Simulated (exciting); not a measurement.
# Li3BrO: the Br K edge from the Bethe–Salpeter equation, part 2 of 2

How far do the exchange and direct terms reshape the Br K edge of Li3BrO?

exciting sodium; X-ray absorption, core-level Bethe-Salpeter equation, exchange and statically screened direct term, Tamm-Dancoff, all-electron LAPW+lo LDA.

So far. Step 5 (Independent particles): Maxima (height): 5.0 eV (0.84) and 12.6 eV (0.28). Against the singlet run the r.m.s. difference is 71 %. Moving the earlier curve by +3.3 eV leaves 18 %. The highest maximum lies at 5.0 eV (0.84), against 1.5 eV (1.00). Step 6 (Exchange alone): Maxima (height): 5.0 eV (0.84) and 12.6 eV (0.28). The spectrum is that of the independent-particle run within 1 %.

**7. Broadening (continued)**

Against the singlet run the r.m.s. difference is 41 %. The highest maximum lies at 1.8 eV (0.49), against 1.5 eV (1.00). Only the width of each line changes; the area stays. A table step wider than the lines misses their tops.

```tsv
E (eV)	first run	this run
-12.0	0.01	0.04
-11.0	0.02	0.05
-10.0	0.02	0.05
-9.0	0.02	0.06
-8.0	0.03	0.08
-7.0	0.03	0.09
-6.0	0.04	0.11
-5.0	0.06	0.13
-4.0	0.08	0.17
-3.0	0.12	0.22
-2.0	0.19	0.28
-1.0	0.36	0.35
0.0	0.68	0.42
1.0	0.96	0.47
2.0	0.96	0.49
3.0	0.76	0.47
4.0	0.54	0.42
5.0	0.37	0.37
6.0	0.27	0.31
7.0	0.21	0.27
8.0	0.18	0.25
9.0	0.18	0.23
10.0	0.20	0.22
11.0	0.22	0.21
12.0	0.22	0.20
13.0	0.20	0.19
14.0	0.19	0.19
15.0	0.17	0.18
16.0	0.18	0.17
17.0	0.19	0.17
18.0	0.19	0.16
```

**8. Local-field cutoff**

Changed against the first singlet run: cutoff of the kernels (bohr⁻¹) from 3 to 2.

Input file input.xml:

```
<input>
  <title>Li3BrO</title>
  <structure speciespath="." autormt="false" epslat="1.0e-5">
    <crystal>
      <basevect>7.6647291601 0.0000000000 0.0000000000</basevect>
      <basevect>0.0000000000 7.6647291601 0.0000000000</basevect>
      <basevect>0.0000000000 0.0000000000 7.6647291601</basevect>
    </crystal>
    <species speciesfile="Br.xml" rmt="2.300">
      <atom coord="0.5000000000 0.5000000000 0.5000000000"/>
    </species>
    <species speciesfile="O.xml" rmt="1.813">
      <atom coord="0.0000000000 0.0000000000 0.0000000000"/>
    </species>
    <species speciesfile="Li.xml" rmt="1.904">
      <atom coord="0.0000000000 0.0000000000 0.5000000000"/>
      <atom coord="0.0000000000 0.5000000000 0.0000000000"/>
      <atom coord="0.5000000000 0.0000000000 0.0000000000"/>
    </species>
  </structure>
  <groundstate do="skip" xctype="LDA_PW" ngridk="4 4 4" rgkmax="7" gmaxvr="14" nempty="8" swidth="0.001" maxscl="100" epsengy="1e-5"/>
  <xs xstype="BSE" ngridk="4 4 4" ngridq="4 4 4" vkloff="0.097 0.273 0.493" rgkmax="7" nempty="29" gqmax="2" lmaxapwwf="5" lmaxemat="2" broad="0.04630" tevout="true">
    <energywindow intv="487.908 489.525" points="439"/>
    <screening screentype="full" nempty="50"/>
    <BSE xas="true" xasspecies="1" xasatom="1" xasedge="K" bsetype="singlet" nstlxas="1 25"/>
    <qpointset>
      <qpoint>0 0 0</qpoint>
    </qpointset>
    <plan>
      <doonly task="xsgeneigvec"/>
      <doonly task="screen"/>
      <doonly task="scrcoulint"/>
      <doonly task="exccoulint"/>
    </plan>
  </xs>
</input>
```

Input file input.xml for the last start (plan only):

```
  <plan>
    <doonly task="bse"/>
  </plan>
```

Run with:

```sh
$ OMP_NUM_THREADS=1 mpirun -n 4 exciting
$ OMP_NUM_THREADS=4 exciting
```

Numbers of over 12 decimals in the logs are rounded to 6 here.

Output:

```text
| EXCITING SODIUM started for task xsgeneigvec ( 301)                          =
One-shot GS runs for BSE calculations
One-shot GS runs for k+qmt/2 grids
Info(xsgeneigvec): Generating eigenvectors for Q-point      1
Info(xsgeneigvec): Generation of eigenvectors finished
| EXCITING SODIUM started for task screen ( 430)                               =
Info(screenlauncher): Calculating screening for unshifted q-grid.
Info(screenlauncher): Number of q points:      10
Info(screenlauncher): lowest (partially)  unoccupied state:     17
[...]
Info(setup_bse_block): Setting up RR part of hamiltonian
Info(setup_bse_block): Singlet spin state
Info(bse): Diagonalizing RR Hamiltonian (TDA)
Info(bse): Invoking Lapack routine ZHEEVR
      3200 eigen solutions found in the interval:
         i1=       1 i2=    3200
Info(bse): Writing excition energies and oscillator strengths to text file.
Info(makespectrum_dist): Making spectrum using formula for coupling with time reversed AR basis.
Info(makespectrum_dist): Using formalism for vanishing momentum transfer.
Info(writederived): Writing quantities derived from the macroscopic dielectric function.
Info(bselauncher): Spectrum finished for iqmt=  1
Info(bselauncher): All done for BSE type singlet
```

Elapsed: 7.3 min, on 4 MPI ranks of Intel Xeon at 2.70GHz, shared host.

These settings are cheaper. Against the singlet run the r.m.s. difference is 2 %. The kernels miss the short-range part of the Coulomb interaction, its components above their cutoff.

```tsv
E (eV)	first run	this run
-8.0	0.03	0.03
-7.0	0.03	0.03
-6.0	0.04	0.04
-5.0	0.06	0.06
-4.0	0.08	0.08
-3.0	0.12	0.12
-2.0	0.19	0.19
-1.0	0.36	0.35
0.0	0.68	0.66
1.0	0.96	0.93
2.0	0.96	0.93
3.0	0.76	0.75
4.0	0.54	0.54
5.0	0.37	0.37
6.0	0.27	0.27
7.0	0.21	0.21
8.0	0.18	0.18
9.0	0.18	0.18
10.0	0.20	0.19
11.0	0.22	0.22
12.0	0.22	0.22
13.0	0.20	0.20
14.0	0.19	0.19
15.0	0.17	0.18
16.0	0.18	0.19
17.0	0.19	0.20
18.0	0.19	0.20
```

**9. The levels of theory side by side**

```tsv
level	curve passes 0.15 (eV)	highest maximum (eV)	its height
IP	0.4	5.0	0.84
RPA	0.4	5.0	0.84
singlet	-2.4	1.5	1.00
```

```tsv
E (eV)	IP	RPA	singlet
-8.0	0.02	0.02	0.03
-7.0	0.02	0.02	0.03
-6.0	0.02	0.02	0.04
-5.0	0.03	0.03	0.06
-4.0	0.03	0.03	0.08
-3.0	0.04	0.04	0.12
-2.0	0.06	0.06	0.19
-1.0	0.08	0.08	0.36
0.0	0.13	0.13	0.68
1.0	0.21	0.21	0.96
2.0	0.34	0.34	0.96
3.0	0.51	0.51	0.76
4.0	0.70	0.70	0.54
5.0	0.84	0.84	0.37
6.0	0.69	0.69	0.27
7.0	0.51	0.51	0.21
8.0	0.37	0.37	0.18
9.0	0.28	0.28	0.18
10.0	0.25	0.25	0.20
11.0	0.25	0.25	0.22
12.0	0.28	0.28	0.22
13.0	0.28	0.28	0.20
14.0	0.25	0.25	0.19
15.0	0.23	0.23	0.17
16.0	0.21	0.21	0.18
17.0	0.23	0.23	0.19
18.0	0.25	0.25	0.19
```

**10. Summary of results**

```yaml
absorber_and_edge: Br K, atom 1
surroundings: 12 Li at 2.87 Å (cuboctahedral, site symmetry m-3m)
first_bright_state: -0.20 eV from the Kohn–Sham onset, on this mesh
highest_maximum: 1.5 eV
cost_of_the_bse_run: 20 min on 4 MPI ranks of Intel Xeon at 2.70GHz, shared host; the last task ran on as many threads
```

What this shows: Is a core exciton bound? Undecided on this mesh: the first bright state (over 5 % of the brightest) lies at -0.20 eV from the Kohn–Sham onset and at -0.58 eV from the lowest bare transition of its own mesh; weaker or dark states reach down to -1.43 eV. Changing the half width (eV) from 1.26 to 3.78 alters the spectrum by 41 % r.m.s. Exchange alone changes the independent-particle spectrum by 0.0 % r.m.s. A mesh of 64 points doesn't converge binding energies, and fine structure above the first lines is partly noise of the mesh. Exchange and the short-range direct term aren't converged in the kernel cutoff. The zero comes from the unshifted 4×4×4 ground-state mesh; it is exact only where the band minimum lies on that mesh. The Kohn–Sham onset, 13289 eV, is no photon energy: the scale needs a rigid shift. Bands and screening come from semilocal DFT, whose small gap overscreens. Vibrations and energy-dependent lifetimes are left out. The structure is a published determination, not relaxed.

[Banner, clock and machine lines of the logs are left out without a mark of their own.]

[Logs are printed without paths, hosts, clocks, repeated set-up lines and the standing remarks that a program may print on its own settings, such as how far it seeks lower states.]

[Hosts, paths, dates, database ids (printed as entryN), source tags and the programs' standing remarks are cut or masked in the printed files.]
